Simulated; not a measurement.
The crystal is YCrB4 (Pbam).

```
Y Cr B
1.0
     5.97200    0.00000    0.00000
     0.00000   11.46000    0.00000
     0.00000    0.00000    3.46100
Y Cr B
4 4 16
Direct
  0.12412 0.15037 0.00000
  0.87588 0.84963 0.00000
  0.62412 0.34963 0.00000
  0.37588 0.65037 0.00000
  0.12013 0.42178 0.00000
  0.87987 0.57822 0.00000
  0.62013 0.07822 0.00000
  0.37987 0.92178 0.00000
  0.27888 0.31667 0.50000
  0.72112 0.68333 0.50000
  0.77888 0.18333 0.50000
  0.22112 0.81667 0.50000
  0.47560 0.19123 0.50000
  0.52440 0.80877 0.50000
  0.97560 0.30877 0.50000
  0.02440 0.69123 0.50000
  0.38769 0.04654 0.50000
  0.61231 0.95346 0.50000
  0.88769 0.45346 0.50000
  0.11231 0.54654 0.50000
  0.36116 0.46746 0.50000
  0.63884 0.53254 0.50000
  0.86116 0.03254 0.50000
  0.13884 0.96746 0.50000
```

Geometry: measured cell, ions relaxed with LDA. The runs that relaxed it are not among those shown. PAW set soft_2, made with PBE.

Gaps computed with an electronic-structure code without a self-energy: LDA 0.17 eV, LDA+SOC 0.17 eV, HSE06 0.60 eV and PBE0 1.25 eV. The mean ε∞ by LDA perturbation theory is 43.95.

Estimate the G0W0@LDA gap with 2×2×4 mesh, 988 empty bands, screening to 150 eV, default PAW files.

About 0.34 eV: on its mesh the run moves the gap from 0.29 eV by +0.05 eV. Among the scalar-relativistic levels given, LDA is nearest (−0.17 eV). One-shot corrections scale roughly with one over ε∞, here 0.02. Bands and cutoff are finite, so the gap is not at the basis limit. The miss can reach some tenths of an eV and take either sign; the mesh is an error of its own. The 2×2×4 mesh is coarse for this cell (its supercell is 12 Å along the shortest edge). The RPA ε∞ on it, from the LDA start, is 40.39, 41.49 and 46.89; such meshes misread the long-range screening, most where the gap is narrow. The RPA ε∞ on this mesh reaches over 25; with a narrow direct gap a coarse mesh can overstate it, and the correction is then too small. The runs have no spin polarisation. For a closed low-spin shell that is the natural state; where a d or f shell is open it is a constraint, and the gap is then not the crystal's own. With d states at the gap, one-shot GW leans hard on its start. The many-body steps are scalar-relativistic: spin-orbit coupling is not in them.

Wall times in the study that this comes from, which may hold more runs than are used here (YCrB4, 24 atoms, cutoff 420 eV), all on 1 × NVIDIA H100 80GB HBM3 (shared by up to 6 runs) with 2 threads of AMD EPYC 7R13 (Zen 3), shared host:

| run | level | k-mesh | empty bands | screening cutoff | frequencies | wall time |
| --- | --- | --- | --- | --- | --- | --- |
| SCF and bands | LDA | 4×2×6 | – | – | – | 29 s |
| G0W0 | LDA | 2×2×4 | 988 | 150 eV | contour deformation | 2.2 min |
| SCF and bands | HSE06 | 4×2×4 | – | – | – | 2.9 min |
| SCF and bands | LDA, spin-orbit | 4×2×6 | – | – | – | 28 s |
| dielectric response | LDA | 4×2×6 | – | – | – | 2.2 min |
| SCF and bands | PBE0 | 4×2×4 | – | – | – | 2.8 min |

[Paths, hosts, dates, memory and timing lines, banners, echoed tables and standing remarks are left out of the program output.]

[Logs are printed without paths, hosts, clocks, repeated set-up lines and the standing remarks that a program may print on its own settings, such as how far it seeks lower states.]

[Runs of the session that timed out or met a known fault of the program may be left out.]

[Cells called generated may have been cut or substituted from an entry of the Crystallography Open Database or the Materials Project.]

[Hosts, paths, dates, database ids (printed as entryN), source tags and the programs' standing remarks are cut or masked in the printed files.]
